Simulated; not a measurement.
# Direct or indirect: BeSe (F-43m)

```
CELL_PARAMETERS angstrom
0.00000 2.53500 2.53500
2.53500 0.00000 2.53500
2.53500 2.53500 0.00000
ATOMIC_POSITIONS crystal
Se 0.75000 0.75000 0.75000
Be 0.00000 0.00000 0.00000
```

Method: PBE, independent particles, without spin-orbit coupling, line width 0.1 eV (Gaussian). The band structure gives a fundamental gap of 2.54 eV. The spectrum of vertical transitions near the edge:

```tsv
E (eV)	Im ε, E ∥ xyz
2.04	0.00
2.22	0.00
2.40	0.00
2.58	0.00
2.76	0.00
2.94	0.00
3.12	0.00
3.30	0.00
3.48	0.00
3.66	0.00
3.84	0.00
4.02	0.00
4.20	0.00
4.38	0.00
4.56	0.01
4.74	0.76
4.92	2.73
5.10	4.86
5.28	7.07
5.46	11.43
5.64	15.48
5.82	16.72
```

Is the gap direct or indirect, and about where do vertical transitions set in?

Indirect, by the band path, whose least direct gap is 4.69 eV. The curves fit this: they stay near zero above 2.54 eV and rise only from about 4.7 eV, though a forbidden direct transition would look alike. Lines are broadened by 0.1 eV, which spreads the edge, and phonons, which would give weak absorption from the fundamental gap up, are left out.

What the underlying runs cost (PBE, BeSe, 2 atoms, k-mesh 8×8×8, cutoff 420 eV), all on 4 threads of AMD EPYC (Zen 3), shared host:

| run | dense mesh | wall time |
| --- | --- | --- |
| SCF and bands | – | 4.1 s |
| SCF and optical response | 8×8×8 | 11 s |

[Logs are printed without paths, hosts, clocks, repeated set-up lines and the standing remarks that a program may print on its own settings, such as how far it seeks lower states.]
